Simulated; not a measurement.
# CaS (Oldhamite, Fm-3m): a volume series of phonon spectra, part 2 of 4

Which modes of CaS (Oldhamite) drive its thermal expansion?

What experiment has found for this phase:
- heat capacity C_P per formula unit 47.4 J/mol/K near room temperature (given in “High-Throughput Prediction of Finite-Temperature Properties using the Quasi-Harmonic Approximation”, 2016, arXiv:1603.06924)

DFT LDA, scalar-relativistic, plane waves, PAW.

So far. Step 2 (Probe on a coarse mesh): The start is under -3.8 GPa at this level and looks like an insulator or semiconductor on this mesh. Step 4 (Relaxing to small residual forces and stress): The residual pressure is 0.0097 GPa, small enough for phonons.

The database entry behind the starting cell differs from later determinations by our own check (0.1 to 0.3 % short, probably kX units), so it need not match the best structure at ambient conditions.

### Step 5. Lattice dynamics at this volume, V/V0 1

Phonons at this volume give one point of F(V, T); meshes stay fixed along the series.

The input, input.yaml:

```yaml
crystal:
  lattice:
    - [0.0, 2.7818840338, 2.7818840338]
    - [2.7818840338, 0.0, 2.7818840338]
    - [2.7818840338, 2.7818840338, 0.0]
  atoms:
    - { symbol: Ca, position: [0.0, 0.0, 0.0] }
    - { symbol: S, position: [0.5, 0.5, 0.5] }
kpoints:
  mp_grid: { grid: [8, 8, 8] }
hamiltonian:
  xc: lda
scf:
  occupations: { method: fixed }
output:
  eigenvalues: true
phonons:
  method: dfpt
  dielectric: true
  rigid_motions: translations
  qmesh: [4, 4, 4]
  temperatures: { t_max: 1000, t_step: 50 }
  qpath:
    path:
      - [[0.0, 0.0, 0.0], [0.5, 0.0, 0.5], [0.625, 0.25, 0.625]]
      - [[0.375, 0.375, 0.75], [0.0, 0.0, 0.0], [0.5, 0.5, 0.5], [0.5, 0.25, 0.75], [0.5, 0.0, 0.5]]
    npoints: 10
```

The run is started by

```bash
$ dft run input.yaml --threads 4 --pin off --max-ram 16384MiB --backend cpu --events-out ev --progress --plain --runs-dir out
```

Numbers of over 12 decimals in the logs are rounded to 6 here.

Output:

```text
[...]
Crystal: 2 atoms, lattice volume = 43.057 Å³
Basis set: ecut = 420 eV, 869 PW (Γ), exchange–correlation on 54×54×54 points (8 copies of the dense FFT grid, shifted against one another)
Bands: 12, of which v1, the nominal top of the filled ones, is band 8 counted from 1 (7 counted from 0)
Symmetry: 48 space group operations
k-points: 59 of 512 (irreducible under 8 space group operations, time reversal used)
[...]
SCF iter   1: F=—  HF=-2646.704881 eV  |F-HF|=—  |Δ(HF+E_count)|=         —  Δρ=5.88e-3  dr2=1.42e-2  ethr=1.77e-3  ⟨swp⟩=4.4  Hψ=4022  notcnv=0  defer=37
[...]
SCF iter   7: F=-2646.700364 eV  HF=-2646.700364 eV  |F-HF|=1.18e-11  |Δ(HF+E_count)|=  8.89e-10  Δρ=2.69e-7  dr2=1.88e-11  ethr=1.00e-12  ⟨swp⟩=6.2  Hψ=4573  notcnv=0
SCF 1 converged in 7 iterations: F = -2646.700364 eV  dr2 = 1.88e-11
[...]
DFPT response loops at Γ: preconditioner auto → none (the input reference at scf.mixing.eps_inf says where Resta's filter doesn't serve); β = 0.50; Broyden in place of MSR1
── the response to a field inside a basis, on 8×8×8 k-points: an SCF that follows is theirs, and a resumed run solves both again ──
Bands: 9, of which v1, the nominal top of the filled ones, is band 8 counted from 1 (7 counted from 0)
k-points: 60 of 512 (irreducible under 12 space group operations)
[...]
Eigensolver: Dense (60 Hₖ)
SCF iter   1: F=—  HF=-2646.699244 eV  |F-HF|=—  |Δ(HF+E_count)|=         —  Δρ=8.00e-5  dr2=3.50e-7  ethr=1.00e-1
[...]
SCF iter   2: F=-2646.699244 eV  HF=-2646.699244 eV  |F-HF|=1.42e-7  |Δ(HF+E_count)|=   4.18e-7  Δρ=4.04e-5  dr2=8.57e-8  ethr=2.19e-9
SCF 1 converged in 2 iterations: F = -2646.699244 eV  dr2 = 8.57e-8
[...]
NSCF: frozen V_eff on 29 k-points
[...]
DFPT response loops at q = (0, 0, -0.5) (fractional): preconditioner auto → Resta (q_TF=auto, 2.313 Å⁻¹)  ε∞=5.5 (no band partly filled); β = 1.00, the filter's whole step (`scf.mixing.beta` (0.50) is not read by the response loops at its default; to damp them type it under 1.00, their step now; it binds the ground state too); Broyden in place of MSR1
[...]
SCF converged after 7 iterations
Free energy (F): -2646.700364 eV
[...]
Internal energy: -2646.700364 eV  (E = F + TS)
E sigma→0 (E₀):  -2646.700364 eV
Fermi energy:    6.494334 eV
[...]
--- Band table (eV; the first three rows and the last of 59) ---
  k-point 0: bands = [... 4 lower, -5.0496, 6.4943, 6.4943, 6.4943, 10.4319, 10.4319, 10.4319, 10.8220]
  k-point 1: bands = [... 4 lower, -4.9182, 5.7593, 6.2236, 6.2236, 10.4743, 10.6855, 10.6855, 11.5990]
  k-point 2: bands = [... 4 lower, -4.5838, 4.4761, 5.7074, 5.7074, 10.6234, 11.3254, 11.3254, 12.7442]
  k-point 58: bands = [... 4 lower, -4.1785, 4.5383, 4.5383, 4.7537, 11.2028, 11.2028, 12.5165, 13.0701]
--- Phonons (Γ-DFPT): 2 representative perturbations + reference, on 59 of 512 k-points (Σ response iterations 6) ---
  k mesh reduced under 8 symmetry operations, with k and −k counted as one. Each operation leaves every solved perturbation unchanged. A smaller set is not considered because the run solves the response to a homogeneous field
  ASR residual: 1.123e-4 → 0.000e0 eV/Å²; symmetrization residual: 7.138e-8 eV/Å²
  ASR residual per site (eV/Å²): 3.40e-5 1.12e-4
  Γ frequencies (cm⁻¹): 0.00 0.00 0.00 242.55 242.55 242.55
  ε∞ (high-frequency dielectric tensor):
        5.396721    -0.000000    -0.000000
       -0.000000     5.396721     0.000000
       -0.000000     0.000000     5.396721
  ε⁰ (static dielectric tensor: ions relaxed, cell fixed):
       11.432577    -0.000000     0.000000
       -0.000000    11.432577     0.000000
        0.000000     0.000000    11.432577
  ε⁰ − ε∞ (ionic part):
        6.035855     0.000000     0.000000
        0.000000     6.035855     0.000000
        0.000000     0.000000     6.035855
  softest optical mode at Γ: 242.55 cm⁻¹; the repairs (sum rule, projections) moved no ω² at Γ by more than (0.98 cm⁻¹)²
  Born effective charges Z* (e; rows j = field, columns β = displacement):
    site 0:
         2.35251   -0.00000    0.00000
         0.00000    2.35251    0.00000
         0.00000    0.00000    2.35251
    site 1:
        -2.35251    0.00000   -0.00000
        -0.00000   -2.35251   -0.00000
        -0.00000   -0.00000   -2.35251
  Z* charge neutrality: 1.787e-4 e pre-enforcement
  solved inside a basis spanned on kpoints, on 8×8×8 k-points, its susceptibility summed on 12×12×12: ε∞ is read to err by 1.4e-2, Z* by 1.1e-2 e (field_mesh: kpoints solves on kpoints); Z* is corrected for what the basis lacks
  optical modes at Γ without the LO–TO term, one row a degenerate level:
      ω (cm⁻¹)  modes    IR ((D/Å)²/amu)
        242.55      3            21.5050
  optical modes at Γ + LO–TO along q̂ = [1.0000, 0.0000, 0.0000]:
      ω (cm⁻¹)  modes    IR ((D/Å)²/amu)
        242.55      2            14.3367
        353.02      1             7.1683
  optical modes at Γ + LO–TO along q̂ = [0.0000, 1.0000, 0.0000]:
      ω (cm⁻¹)  modes    IR ((D/Å)²/amu)
        242.55      2            14.3367
        353.02      1             7.1683
  optical modes at Γ + LO–TO along q̂ = [0.0000, 0.0000, 1.0000]:
      ω (cm⁻¹)  modes    IR ((D/Å)²/amu)
        242.55      2            14.3367
        353.02      1             7.1683
--- Phonons (arbitrary-q DFPT): 8 irreducible q on the 4×4×4 mesh ---
  q = [0.0000, 0.0000, 0.0000] (star 1, of the zone-centre solve; hermiticity 3.70e-8, symmetrization 8.07e-15): -0.00 -0.00 0.00 242.55 242.55 242.55
  q = [0.0000, 0.0000, 0.2500] (star 8, 2 solved perturbations on 288 of 512 k-point pairs; hermiticity 5.21e-7, symmetrization 6.88e-14): 108.62 108.62 159.30 234.75 234.75 338.03
[...]
q = [0.0000, 0.2500, 0.2500] (star 6, 4 solved perturbations in 528 linear systems a pass and spin channel, the states on 164 of 512 k-point pairs; hermiticity 1.34e-6, symmetrization 2.79e-14): 90.04 90.04 192.05 247.75 247.75 288.26
[...]
sum rule: each row above includes the acoustic sum rule's correction from the zone centre's row sums; it moved no ω² by more than (0.98 cm⁻¹)²
  mesh force constants: q→R imaginary residual 3.87e-18; ASR residual 1.123e-4 → 0.000e0 eV/Å²; symmetrization residual 4.441e-15 eV/Å²
  interpolated dispersion: 63 rows × 6 modes
  density of states and harmonic sums: on the 20×20×20 q-mesh, interpolated from the force constants of a 4×4×4 supercell (with the dipole–dipole term)
  largest difference from the sums on the solved wave vectors: F 1.08e-2 eV, S 1.49e-5 and C_V 3.99e-6 eV/K
  zero-point energy: 0.077369 eV/cell   skipped modes (ω ≤ 0): 3   left out of the sums: 6.25e-5 of the cell's modes: C_V's classical limit lies that fraction below 3 k_B per atom; for a crystal, a wire or a layer, F and S can be off by more, and a phonons.interpolated_qmesh denser along its periods is the remedy for the sampling
```

Run time: 39 s. Hardware: 4 threads of Intel Xeon Platinum 8488C (Sapphire Rapids), shared host; peak memory 0.94 GiB; 2.4 min of CPU time.

This step gave:

```
Γ frequencies                            : 0, 0, 0, 242.6, 242.6, 242.6 cm⁻¹ (negative: imaginary)
lowest frequency on the path             : 0 cm⁻¹
zero-point energy                        : 0.07737 eV/cell
point group                              : m-3m
highest frequency                        : 353 cm⁻¹
Debye temperature from the second moment : 401 K
```

LO-TO term included. The phonon branches at the labelled points (cm⁻¹):

| point | branch 1 | branch 2 | branch 3 | branch 4 | branch 5 | branch 6 |
| --- | --- | --- | --- | --- | --- | --- |
| Γ | 0 | 0 | 0 | 242 | 242 | 353 |
| halfway | 90 | 90 | 192 | 248 | 248 | 288 |
| X | 122 | 122 | 185 | 250 | 250 | 267 |
| halfway | 130 | 143 | 182 | 246 | 256 | 266 |
| U | 150 | 173 | 188 | 235 | 263 | 263 |
| jump to K | 150 | 173 | 188 | 235 | 263 | 263 |
| halfway | 107 | 140 | 187 | 222 | 252 | 314 |
| Γ | 0 | 0 | 0 | 242 | 242 | 353 |
| halfway | 109 | 109 | 159 | 235 | 235 | 338 |
| L | 173 | 173 | 209 | 209 | 272 | 284 |
| halfway | 167 | 168 | 221 | 222 | 260 | 267 |
| W | 161 | 161 | 206 | 232 | 260 | 260 |
| halfway | 136 | 160 | 180 | 248 | 254 | 265 |
| X | 122 | 122 | 185 | 250 | 250 | 267 |

The phonon branches as a text plot (rows in cm⁻¹):

```
    346 |***                      **********
    331 |   *                    *          **
    316 |    **                 *             **
    302 |                      *                *
    287 |      *                                 **
    272 |           *****    **                  *******      ***
    257 |       **** *************              *     ***********
    243 |************ ****  *     **********   *            ***
    228 |                 ** ** ****        ***       ******
    213 |       **         *****              ******** ***
    199 |      *  **                                      **
    184 |           *******     *            *              *****
    169 |    **          ******                 *********  ***
    154 |               * * *  * *          *  *         ***  *
    140 |              ***   ** *             *             **
    125 |   *       ****       *  **       * *                ***
    110 |        ***            **          *
     96 |      **                ***      **
     81 |  * **                     *
     66 |   *                     ***    **
     51 | *                         *    *
     37 |  *                         *  *
     22 | *                          *  *
      7 |*                            **
         Γ           X  U|K            Γ         L        W     X
```

Tetrahedra on 20 20 20, mean over bins of 5 cm⁻¹. Table of phonon density of states by wavenumber; read off at these points:

| wavenumber (cm⁻¹) | phonon density of states (1/cm⁻¹/cell) |
| --- | --- |
| 2 | 0 |
| 12 | 4.0e-5 |
| 28 | 3.4e-4 |
| 38 | 6.3e-4 |
| 52 | 0.00142 |
| 62 | 0.00216 |
| 72 | 0.00321 |
| 88 | 0.00542 |
| 98 | 0.00759 |
| 112 | 0.0123 |
| 122 | 0.0190 |
| 138 | 0.0235 |
| 148 | 0.0263 |
| 158 | 0.0329 |
| 172 | 0.0627 |
| 182 | 0.00987 |
| 198 | 0.0133 |
| 208 | 0.0288 |
| 212 | 0.0662 |
| 218 | 0.0236 |
| 232 | 0.0459 |
| 242 | 0.0570 |
| 248 | 0.0663 |
| 258 | 0.0567 |
| 262 | 0.0617 |
| 268 | 0.0307 |
| 282 | 0.0111 |
| 292 | 0.00868 |
| 302 | 0.00728 |
| 318 | 0.00575 |
| 328 | 0.00484 |
| 342 | 0.00315 |
| 352 | 4.7e-4 |

Harmonic. Thermo, by row:

| T (K) | F_vib (meV/atom) | S (J/mol-atom/K) | C_V (J/mol-atom/K) |
| --- | --- | --- | --- |
| 0 | 38.68 | 0 | 0 |
| 50 | 38.54 | 1.2 | 3.607 |
| 100 | 36.63 | 6.607 | 12.67 |
| 150 | 31.57 | 12.87 | 17.94 |
| 200 | 23.42 | 18.43 | 20.59 |
| 250 | 12.61 | 23.19 | 22.01 |
| 300 | -0.5 | 27.29 | 22.85 |
| 350 | -15.58 | 30.85 | 23.38 |
| 400 | -32.4 | 34 | 23.73 |
| 450 | -50.76 | 36.81 | 23.98 |
| 500 | -70.5 | 39.34 | 24.16 |
| 550 | -91.5 | 41.65 | 24.29 |
| 600 | -113.6 | 43.77 | 24.39 |
| 650 | -136.8 | 45.73 | 24.47 |
| 700 | -161 | 47.54 | 24.54 |
| 750 | -186.1 | 49.24 | 24.59 |
| 800 | -212 | 50.83 | 24.63 |
| 850 | -238.8 | 52.32 | 24.67 |
| 900 | -266.2 | 53.73 | 24.7 |
| 950 | -294.4 | 55.07 | 24.72 |
| 1000 | -323.3 | 56.34 | 24.74 |

The modes has structure finer than the step of the table below, so its rows give means over 20 cm⁻¹, whole bins alone (the curve runs from -10 to 373 cm⁻¹). Peaks (cm⁻¹: height): Ca 172.9: 0.0418, 209.0: 0.0168, 245.1: 0.0256; S 160.9: 0.00895, 211.4: 0.0344, 247.6: 0.0368, 262.0: 0.0399.

Phonopy on the run's constants, 17x17x17 mesh, Gaussian sigma 2.7 cm⁻¹. Modes against wavenumber; means over each step; values in 1/cm⁻¹/cell:

| wavenumber (cm⁻¹) | Ca | S |
| --- | --- | --- |
| 0 | 1.7e-5 | 1.3e-5 |
| 20 | 1.3e-4 | 1.0e-4 |
| 40 | 4.6e-4 | 3.6e-4 |
| 60 | 0.00111 | 8.5e-4 |
| 80 | 0.00251 | 0.00185 |
| 100 | 0.00497 | 0.00341 |
| 120 | 0.0104 | 0.00650 |
| 140 | 0.0157 | 0.00839 |
| 160 | 0.0247 | 0.00864 |
| 180 | 0.0173 | 0.00453 |
| 200 | 0.00989 | 0.00976 |
| 220 | 0.0117 | 0.0249 |
| 240 | 0.0207 | 0.0320 |
| 260 | 0.0174 | 0.0321 |
| 280 | 0.00511 | 0.00766 |
| 300 | 0.00358 | 0.00407 |
| 320 | 0.00259 | 0.00296 |
| 340 | 0.00156 | 0.00186 |
| 360 | 1.1e-4 | 1.4e-4 |

Born charge (rows field, columns displacement) (e), principal values of the symmetric part by kind of site:

| atom | atoms with these values | low | middle | high | mean |
| --- | --- | --- | --- | --- | --- |
| Ca1 | 1 | 2.35 | 2.35 | 2.35 | 2.35 |
| S2 | 1 | -2.35 | -2.35 | -2.35 | -2.35 |

In full for Ca1:

```
2.35 0.00 0.00
0.00 2.35 0.00
0.00 0.00 2.35
```

ε∞:

```
5.40 0.00 0.00
0.00 5.40 0.00
0.00 0.00 5.40
```

No LO-TO term. The modes at Γ (shares of kinetic energy by element, %):

| mode | frequency (cm⁻¹) | symmetry | Ca % | S % |
| --- | --- | --- | --- | --- |
| 1 | 0.0 | T1u | 56 | 44 |
| 2 | 0.0 | T1u | 56 | 44 |
| 3 | 0.0 | T1u | 56 | 44 |
| 4 | 242.5 | T1u | 44 | 56 |
| 5 | 242.5 | T1u | 44 | 56 |
| 6 | 242.5 | T1u | 44 | 56 |

Displacements in mode 4 (242.5 cm⁻¹), the largest set to 1:
```
Ca1  0.00  0.37 -0.80
S2   0.00 -0.46  1.00
```

No mode is imaginary beyond numerical noise at the solved wavevectors.

### Step 6. Single point at a scaled cell, V/V0 1.015

Symmetry fixes every atom, so a single point at the scaled cell gives the energy and pressure of this member.

The cell differs from the one that the last finished run ended in (a 3.934 → 3.954 Å, b 3.934 → 3.954 Å, c 3.934 → 3.954 Å).

input.yaml, the sections that differ from step 5:

```yaml
crystal:
  lattice:
    - [0.0, 2.7957244807, 2.7957244807]
    - [2.7957244807, 0.0, 2.7957244807]
    - [2.7957244807, 2.7957244807, 0.0]
  atoms:
    - { symbol: Ca, position: [0.0, 0.0, 0.0] }
    - { symbol: S, position: [0.5, 0.5, 0.5] }
output:
  forces: true
  stress: true
  eigenvalues: true
# kpoints, hamiltonian, scf: as in step 5
# phonons: removed
```

Output:

```text
[...]
Crystal: 2 atoms, lattice volume = 43.703 Å³
Basis set: ecut = 420 eV, 869 PW (Γ)
Bands: 12, of which v1, the nominal top of the filled ones, is band 8 counted from 1 (7 counted from 0)
Symmetry: 48 space group operations
[...]
k-points: 29 of 512
[...]
SCF iter   1: F=—  HF=-2646.703089 eV  |F-HF|=—  |Δ(HF+E_count)|=         —  Δρ=5.84e-3  dr2=1.45e-2  ethr=1.77e-3  ⟨swp⟩=4.5  Hψ=1977  notcnv=0  defer=16
[...]
SCF iter   6: F=-2646.698408 eV  HF=-2646.698408 eV  |F-HF|=2.23e-9  |Δ(HF+E_count)|=   9.18e-9  Δρ=2.79e-6  dr2=3.10e-9  ethr=2.90e-10  ⟨swp⟩=3.9  Hψ=2025  notcnv=0
SCF 1 converged in 6 iterations: F = -2646.698408 eV  dr2 = 3.10e-9
[...]
SCF converged after 6 iterations
Free energy (F): -2646.698408 eV
[...]
Internal energy: -2646.698408 eV  (E = F + TS)
E sigma→0 (E₀):  -2646.698408 eV
Fermi energy:    6.328618 eV
[...]
--- Stress (GPa, compression-positive) ---
       -0.966781      -0.000000       0.000000
        0.000000      -0.966781      -0.000000
        0.000000       0.000000      -0.966781
  P = ⅓ Tr σ = -0.9668 GPa (-9.668 kbar)
--- Band table (eV; the first three rows and the last of 29) ---
  k-point 0: bands = [... 4 lower, -5.1624, 6.3286, 6.3286, 6.3286, 10.2749, 10.2749, 10.2749, 10.5565]
  k-point 1: bands = [... 4 lower, -5.0358, 5.6033, 6.0662, 6.0662, 10.3063, 10.5235, 10.5235, 11.3461]
  k-point 2: bands = [... 4 lower, -4.7137, 4.3397, 5.5634, 5.5634, 10.4486, 11.1511, 11.1511, 12.5346]
  k-point 28: bands = [... 4 lower, -4.3164, 4.4009, 4.4009, 4.6207, 11.0252, 11.0252, 12.3058, 12.8409]
```

Elapsed: 1.4 s, on 4 threads; peak memory 0.34 GiB; 1.9 s of CPU time.

Numbers from this step:

```
pressure          : -0.9668 GPa
gap on the k-mesh : 2.014 eV
volume per atom   : 21.85 Å³
```

At this level the gap is 2.01 eV on the k-mesh of the self-consistent run, which can miss the band edges.

### Step 7. Phonons, V/V0 1.015

The same q-mesh and k-mesh are kept at every volume, so that much of their error can cancel in the differences.

input.yaml, the sections that differ from step 6:

```yaml
output:
  eigenvalues: true
phonons:
  method: dfpt
  dielectric: true
  rigid_motions: translations
  qmesh: [4, 4, 4]
  temperatures: { t_max: 1000, t_step: 50 }
  qpath:
    path:
      - [[0.0, 0.0, 0.0], [0.5, 0.0, 0.5], [0.625, 0.25, 0.625]]
      - [[0.375, 0.375, 0.75], [0.0, 0.0, 0.0], [0.5, 0.5, 0.5], [0.5, 0.25, 0.75], [0.5, 0.0, 0.5]]
    npoints: 10
# crystal, kpoints, hamiltonian, scf: as in step 6
```

Output:

```text
[...]
Crystal: 2 atoms, lattice volume = 43.703 Å³
Basis set: ecut = 420 eV, 869 PW (Γ), exchange–correlation on 54×54×54 points (8 copies of the dense FFT grid, shifted against one another)
Bands: 12, of which v1, the nominal top of the filled ones, is band 8 counted from 1 (7 counted from 0)
Symmetry: 48 space group operations
k-points: 59 of 512 (irreducible under 8 space group operations, time reversal used)
[...]
optical modes at Γ + LO–TO along q̂ = [0.0000, 1.0000, 0.0000]:
      ω (cm⁻¹)  modes    IR ((D/Å)²/amu)
        234.97      2            14.3606
        347.42      1             7.1803
  optical modes at Γ + LO–TO along q̂ = [0.0000, 0.0000, 1.0000]:
      ω (cm⁻¹)  modes    IR ((D/Å)²/amu)
        234.97      2            14.3606
        347.42      1             7.1803
--- Phonons (arbitrary-q DFPT): 8 irreducible q on the 4×4×4 mesh ---
[...]
interpolated dispersion: 63 rows × 6 modes
[...]
[key lines of the parts left out:]
SCF converged after 7 iterations
Free energy (F): -2646.698409 eV
Fermi energy:    6.328666 eV
```

Elapsed: 39 s, on 4 threads; peak memory 0.94 GiB; 2.4 min of CPU time.

No mode is imaginary beyond numerical noise at the solved wavevectors. The highest zone-centre mode (no LO–TO term) moved by -3.1 % for a volume change of +1.5 %.

### Step 8. Single point at a scaled cell, V/V0 0.985

Symmetry fixes every atom, so a single point at the scaled cell gives the energy and pressure of this member.

The cell differs from the one that the last finished run ended in (a 3.954 → 3.914 Å, b 3.954 → 3.914 Å, c 3.954 → 3.914 Å).

input.yaml, the sections that differ from step 7:

```yaml
crystal:
  lattice:
    - [0.0, 2.7679044811, 2.7679044811]
    - [2.7679044811, 0.0, 2.7679044811]
    - [2.7679044811, 2.7679044811, 0.0]
  atoms:
    - { symbol: Ca, position: [0.0, 0.0, 0.0] }
    - { symbol: S, position: [0.5, 0.5, 0.5] }
output:
  forces: true
  stress: true
  eigenvalues: true
# kpoints, hamiltonian, scf: as in step 7
# phonons: removed
```

Output:

```text
[...]
Crystal: 2 atoms, lattice volume = 42.411 Å³
Basis set: ecut = 420 eV, 869 PW (Γ)
Bands: 12, of which v1, the nominal top of the filled ones, is band 8 counted from 1 (7 counted from 0)
Symmetry: 48 space group operations
[...]
k-points: 29 of 512
[...]
--- Band table (eV; the first three rows and the last of 29) ---
  k-point 0: bands = [... 4 lower, -4.9334, 6.6653, 6.6653, 6.6653, 10.5927, 10.5927, 10.5927, 11.0961]
  k-point 1: bands = [... 4 lower, -4.7969, 5.9203, 6.3858, 6.3858, 10.6455, 10.8514, 10.8514, 11.7867]
  k-point 2: bands = [... 4 lower, -4.4496, 4.6168, 5.8556, 5.8556, 10.8024, 11.5040, 11.5040, 12.9594]
  k-point 28: bands = [... 4 lower, -4.0363, 4.6804, 4.6804, 4.8909, 11.3850, 11.3850, 12.7328, 13.3053]
[key lines of the parts left out:]
SCF converged after 6 iterations
Free energy (F): -2646.698224 eV
Fermi energy:    6.665287 eV
P = ⅓ Tr σ = 1.0647 GPa (10.647 kbar)
```

The job ended after 0.35 s (4 threads; peak memory 0.34 GiB).

The run ends at a pressure of 1.06 GPa.

[end of part 2 of 4]

[Logs are printed without paths, hosts, clocks, repeated set-up lines and the standing remarks that a program may print on its own settings, such as how far it seeks lower states.]

[Hosts, paths, dates, database ids (printed as entryN), source tags and the programs' standing remarks are cut or masked in the printed files.]

[A step with changed settings may run another functional than the one named; its input shows which.]

[Of the runs on displaced cells, only some may be shown.]
